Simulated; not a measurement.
**Pnnm (COD entry) AlH3, size series (24 atoms): close-ups with forces and charges**

It takes space group Pnnm (No. 58, orthorhombic). The conventional cell has a = 5.381 Å, b = 7.356 Å, c = 5.775 Å, α = 90.00°, β = 90.00°, γ = 90.00°. Al has 6 H at 1.77 to 1.78 Å nearest. Nearest to Al lie 6 H at 1.66 to 1.79 Å. H has 2 Al at 1.67 Å nearest. H has 2 Al at 1.78 to 1.79 Å nearest. Nearest to H lie 2 Al at 1.68 to 1.71 Å. Nearest to H lie 2 Al at 1.66 to 1.77 Å. Pnnm (COD entry) AlH3 (cell 5.381, 7.356, 5.775, 90, 90, 90), 1 x 1 x 1 conventional cells; ideal positions. Farther neighbours are not listed.

Computed with an electronic-structure code: Kohn-Sham DFT, PBE, PAW (set soft_2), plane waves; cutoff 420 eV, k-mesh 5×4×5, fixed occupations. Geometry: the geometry as built.

The whole cell was solved; only parts of it are printed.

Local excerpt of 23 atoms (numbers count through the whole input) about H17, which bears the longest force; x, y, z are measured from there.

```tsv
atom	x	y	z	distance (Å)	bonds	Löwdin charge (e)	Fx	Fy	Fz (eV/Å)
H17	0.00	0.00	0.00	0.00	2	-0.19	0.06	0.75	0.00
Al3	-1.65	-0.33	0.00	1.68	6	0.70	-0.59	-0.06	0.00
Al4	0.64	-1.58	0.00	1.71	6	0.70	0.59	0.06	0.00
H18	-1.01	-1.92	0.00	2.16	2	-0.19	-0.06	-0.75	0.00
H8	2.19	-0.96	0.00	2.39	2	-0.26	0.00	0.00	0.00
H10	0.78	-1.53	1.78	2.47	2	-0.19	-0.59	0.17	-0.25
H13	0.78	-1.53	-1.78	2.47	2	-0.19	-0.59	0.17	0.25
H9	-1.78	-0.39	1.78	2.55	2	-0.19	0.59	-0.17	-0.25
H14	-1.78	-0.39	-1.78	2.55	2	-0.19	0.59	-0.17	0.25
H12	0.91	2.15	1.10	2.58	2	-0.19	0.59	0.17	0.25
H15	0.91	2.15	-1.10	2.58	2	-0.19	0.59	0.17	-0.25
H21	-2.52	1.08	0.00	2.74	2	-0.25	0.10	0.74	0.00
H24	0.17	0.68	2.89	2.97	2	-0.25	0.10	-0.74	0.00
H24	0.17	0.68	-2.89	2.97	2	-0.25	0.10	-0.74	0.00
H21	2.86	1.08	0.00	3.06	2	-0.25	0.10	0.74	0.00
Al1	-0.50	-0.96	2.89	3.08	6	0.70	0.00	0.00	0.00
Al1	-0.50	-0.96	-2.89	3.08	6	0.70	0.00	0.00	0.00
H8	-3.19	-0.96	0.00	3.33	2	-0.26	0.00	0.00	0.00
H22	1.51	-3.00	0.00	3.36	2	-0.25	-0.10	-0.74	0.00
Al2	2.19	2.72	0.00	3.49	6	0.70	0.00	0.00	0.00
Al6	1.04	2.10	2.89	3.72	6	0.70	-0.59	0.06	0.00
Al6	1.04	2.10	-2.89	3.72	6	0.70	-0.59	0.06	0.00
Al3	3.73	-0.33	0.00	3.75	6	0.70	-0.59	-0.06	0.00
```

The column of bonds counts only the pairs H-Al within 2.17 Å; other neighbours, such as metal atoms beside each other in a compound, aren't counted, and periodic images can show an atom twice.

Local excerpt of 49 atoms (numbers count through the whole input) about H7, whose charge lies farthest from its element's mean; x, y, z are measured from there.

```tsv
atom	x	y	z	distance (Å)	bonds	Löwdin charge (e)	Fx	Fy	Fz (eV/Å)
H7	0.00	0.00	0.00	0.00	2	-0.26	0.00	0.00	0.00
Al6	1.55	-0.62	0.00	1.67	6	0.70	-0.59	0.06	0.00
Al5	-1.55	0.62	0.00	1.67	6	0.70	0.59	-0.06	0.00
H23	-0.67	2.04	0.00	2.15	2	-0.25	-0.10	0.74	0.00
H24	0.67	-2.04	0.00	2.15	2	-0.25	0.10	-0.74	0.00
H11	-1.41	0.57	-1.78	2.34	2	-0.19	-0.59	-0.17	0.25
H16	-1.41	0.57	1.78	2.34	2	-0.19	-0.59	-0.17	-0.25
H12	1.41	-0.57	-1.78	2.34	2	-0.19	0.59	0.17	0.25
H15	1.41	-0.57	1.78	2.34	2	-0.19	0.59	0.17	-0.25
H19	2.19	0.96	0.00	2.39	2	-0.19	-0.06	0.75	0.00
H20	-2.19	-0.96	0.00	2.39	2	-0.19	0.06	-0.75	0.00
H19	-3.19	0.96	0.00	3.33	2	-0.19	-0.06	0.75	0.00
H20	3.19	-0.96	0.00	3.33	2	-0.19	0.06	-0.75	0.00
H9	-1.28	-3.11	-1.10	3.54	2	-0.19	0.59	-0.17	-0.25
H14	-1.28	-3.11	1.10	3.54	2	-0.19	0.59	-0.17	0.25
H10	1.28	3.11	-1.10	3.54	2	-0.19	-0.59	0.17	-0.25
H13	1.28	3.11	1.10	3.54	2	-0.19	-0.59	0.17	0.25
Al1	0.00	-3.68	0.00	3.68	6	0.70	0.00	0.00	0.00
Al1	0.00	3.68	0.00	3.68	6	0.70	0.00	0.00	0.00
H21	-2.02	-1.64	-2.89	3.88	2	-0.25	0.10	0.74	0.00
H22	2.02	1.64	-2.89	3.88	2	-0.25	-0.10	-0.74	0.00
H21	-2.02	-1.64	2.89	3.88	2	-0.25	0.10	0.74	0.00
H22	2.02	1.64	2.89	3.88	2	-0.25	-0.10	-0.74	0.00
Al6	-3.83	-0.62	0.00	3.88	6	0.70	-0.59	0.06	0.00
Al5	3.83	0.62	0.00	3.88	6	0.70	0.59	-0.06	0.00
Al2	-2.69	0.00	-2.89	3.95	6	0.70	0.00	0.00	0.00
Al2	2.69	0.00	-2.89	3.95	6	0.70	0.00	0.00	0.00
Al2	-2.69	0.00	2.89	3.95	6	0.70	0.00	0.00	0.00
Al2	2.69	0.00	2.89	3.95	6	0.70	0.00	0.00	0.00
H17	0.50	-2.72	-2.89	4.00	2	-0.19	0.06	0.75	0.00
H18	-0.50	2.72	-2.89	4.00	2	-0.19	-0.06	-0.75	0.00
H17	0.50	-2.72	2.89	4.00	2	-0.19	0.06	0.75	0.00
H18	-0.50	2.72	2.89	4.00	2	-0.19	-0.06	-0.75	0.00
H15	1.41	-0.57	-3.99	4.27	2	-0.19	0.59	0.17	-0.25
H16	-1.41	0.57	-3.99	4.27	2	-0.19	-0.59	-0.17	-0.25
H11	-1.41	0.57	3.99	4.27	2	-0.19	-0.59	-0.17	0.25
H12	1.41	-0.57	3.99	4.27	2	-0.19	0.59	0.17	0.25
Al3	-1.14	-3.05	-2.89	4.36	6	0.70	-0.59	-0.06	0.00
Al4	1.14	3.05	-2.89	4.36	6	0.70	0.59	0.06	0.00
Al3	-1.14	-3.05	2.89	4.36	6	0.70	-0.59	-0.06	0.00
Al4	1.14	3.05	2.89	4.36	6	0.70	0.59	0.06	0.00
H12	-3.97	-0.57	-1.78	4.39	2	-0.19	0.59	0.17	0.25
H15	-3.97	-0.57	1.78	4.39	2	-0.19	0.59	0.17	-0.25
H11	3.97	0.57	-1.78	4.39	2	-0.19	-0.59	-0.17	0.25
H16	3.97	0.57	1.78	4.39	2	-0.19	-0.59	-0.17	-0.25
H9	-1.28	4.25	-1.10	4.57	2	-0.19	0.59	-0.17	-0.25
H14	-1.28	4.25	1.10	4.57	2	-0.19	0.59	-0.17	0.25
H10	1.28	-4.25	-1.10	4.57	2	-0.19	-0.59	0.17	-0.25
H13	1.28	-4.25	1.10	4.57	2	-0.19	-0.59	0.17	0.25
```

The column of bonds counts only the pairs H-Al within 2.17 Å; other neighbours, such as metal atoms beside each other in a compound, aren't counted, and periodic images can show an atom twice.

The surroundings of H9, picked at random, nearest first, numbered as they follow in the input and with coordinates relative to it.

```tsv
atom	x	y	z	distance (Å)	bonds	Löwdin charge (e)	Fx	Fy	Fz (eV/Å)
H9	0.00	0.00	0.00	0.00	2	-0.19	0.59	-0.17	-0.25
Al1	1.28	-0.57	1.10	1.78	6	0.70	0.00	0.00	0.00
Al3	0.14	0.05	-1.78	1.79	6	0.70	-0.59	-0.06	0.00
H14	0.00	0.00	2.21	2.21	2	-0.19	0.59	-0.17	0.25
H8	-1.41	-0.57	-1.78	2.34	2	-0.26	0.00	0.00	0.00
H21	-0.74	1.47	-1.78	2.43	2	-0.25	0.10	0.74	0.00
H18	0.78	-1.53	-1.78	2.47	2	-0.19	-0.06	-0.75	0.00
H24	1.95	1.07	1.10	2.48	2	-0.25	0.10	-0.74	0.00
H23	0.61	-2.21	1.10	2.54	2	-0.25	-0.10	0.74	0.00
H17	1.78	0.39	-1.78	2.55	2	-0.19	0.06	0.75	0.00
H20	-0.91	2.15	1.10	2.58	2	-0.19	0.06	-0.75	0.00
H10	2.56	-1.14	0.00	2.80	2	-0.19	-0.59	0.17	-0.25
H10	-2.82	-1.14	0.00	3.04	2	-0.19	-0.59	0.17	-0.25
Al4	2.42	-1.20	-1.78	3.24	6	0.70	0.59	0.06	0.00
H7	1.28	3.11	1.10	3.54	2	-0.26	0.00	0.00	0.00
H14	0.00	0.00	-3.57	3.57	2	-0.19	0.59	-0.17	0.25
H13	2.56	-1.14	2.21	3.57	2	-0.19	-0.59	0.17	0.25
Al4	-2.96	-1.20	-1.78	3.65	6	0.70	0.59	0.06	0.00
Al6	-2.55	2.48	1.10	3.73	6	0.70	-0.59	0.06	0.00
H11	-0.13	-3.68	-0.68	3.74	2	-0.19	-0.59	-0.17	0.25
H11	-0.13	3.68	-0.68	3.74	2	-0.19	-0.59	-0.17	0.25
H24	-3.43	1.07	1.10	3.76	2	-0.25	0.10	-0.74	0.00
H12	2.69	2.53	-0.68	3.76	2	-0.19	0.59	0.17	0.25
H12	-2.69	2.53	-0.68	3.76	2	-0.19	0.59	0.17	0.25
H13	-2.82	-1.14	2.21	3.76	2	-0.19	-0.59	0.17	0.25
H22	-2.08	-2.61	-1.78	3.79	2	-0.25	-0.10	-0.74	0.00
Al5	-0.27	-3.63	1.10	3.80	6	0.70	0.59	-0.06	0.00
Al2	-1.41	3.11	-1.78	3.85	6	0.70	0.00	0.00	0.00
Al5	-0.27	3.73	1.10	3.90	6	0.70	0.59	-0.06	0.00
Al6	2.83	2.48	1.10	3.92	6	0.70	-0.59	0.06	0.00
H19	-1.91	-3.29	1.10	3.96	2	-0.19	-0.06	0.75	0.00
Al3	0.14	0.05	3.99	3.99	6	0.70	-0.59	-0.06	0.00
H17	-3.60	0.39	-1.78	4.03	2	-0.19	0.06	0.75	0.00
H8	-1.41	-0.57	3.99	4.27	2	-0.26	0.00	0.00	0.00
Al1	-4.10	-0.57	1.10	4.29	6	0.70	0.00	0.00	0.00
H21	-0.74	1.47	3.99	4.32	2	-0.25	0.10	0.74	0.00
H18	0.78	-1.53	3.99	4.34	2	-0.19	-0.06	-0.75	0.00
H17	1.78	0.39	3.99	4.39	2	-0.19	0.06	0.75	0.00
H8	3.97	-0.57	-1.78	4.39	2	-0.26	0.00	0.00	0.00
H13	2.56	-1.14	-3.57	4.54	2	-0.19	-0.59	0.17	0.25
H22	3.30	-2.61	-1.78	4.57	2	-0.25	-0.10	-0.74	0.00
H7	1.28	-4.25	1.10	4.57	2	-0.26	0.00	0.00	0.00
H19	-1.91	4.06	1.10	4.63	2	-0.19	-0.06	0.75	0.00
H16	-0.13	-3.68	2.89	4.68	2	-0.19	-0.59	-0.17	-0.25
H16	-0.13	3.68	2.89	4.68	2	-0.19	-0.59	-0.17	-0.25
H16	-0.13	-3.68	-2.89	4.68	2	-0.19	-0.59	-0.17	-0.25
```

The column of bonds counts only the pairs H-Al within 2.17 Å; other neighbours, such as metal atoms beside each other in a compound, aren't counted, and periodic images can show an atom twice.

Length of the force by element:

```tsv
element	coordination	atoms	mean length of the force (eV/Å)	spread	least	most
Al	all	6	0.397	0.281	0	0.595
H	all	18	0.627	0.226	0	0.755
```

Löwdin charges by element (they lack the spilled electrons, 0.018 e an atom on average):

```tsv
element	coordination	atoms	mean charge (e)	spread	least	most
Al	all	6	0.700	0.0019	0.697	0.701
H	all	18	-0.209	0.0313	-0.265	-0.185
```

The geometry starts from published positions and isn't relaxed at this level: its force components are 0.36 eV/Å r.m.s. The cell is under 6 Å thick along two periodic directions, so every atom has periodic images of itself close by, which move with it and show among its neighbours and in g(r). The Löwdin charges lack the electrons that the projection spills, 0.018 e an atom on average.

Measured cost: 3.2 s on 8 threads of AMD EPYC 7B13 (Zen 3), shared host (SCF and DOS, PBE, AlH3, 24 atoms, k-mesh 5×4×5, cutoff 420 eV).

[Logs are printed without paths, hosts, clocks, repeated set-up lines and the standing remarks that a program may print on its own settings, such as how far it seeks lower states.]

[Hosts, paths, dates, database ids (printed as entryN), source tags and the programs' standing remarks are cut or masked in the printed files.]
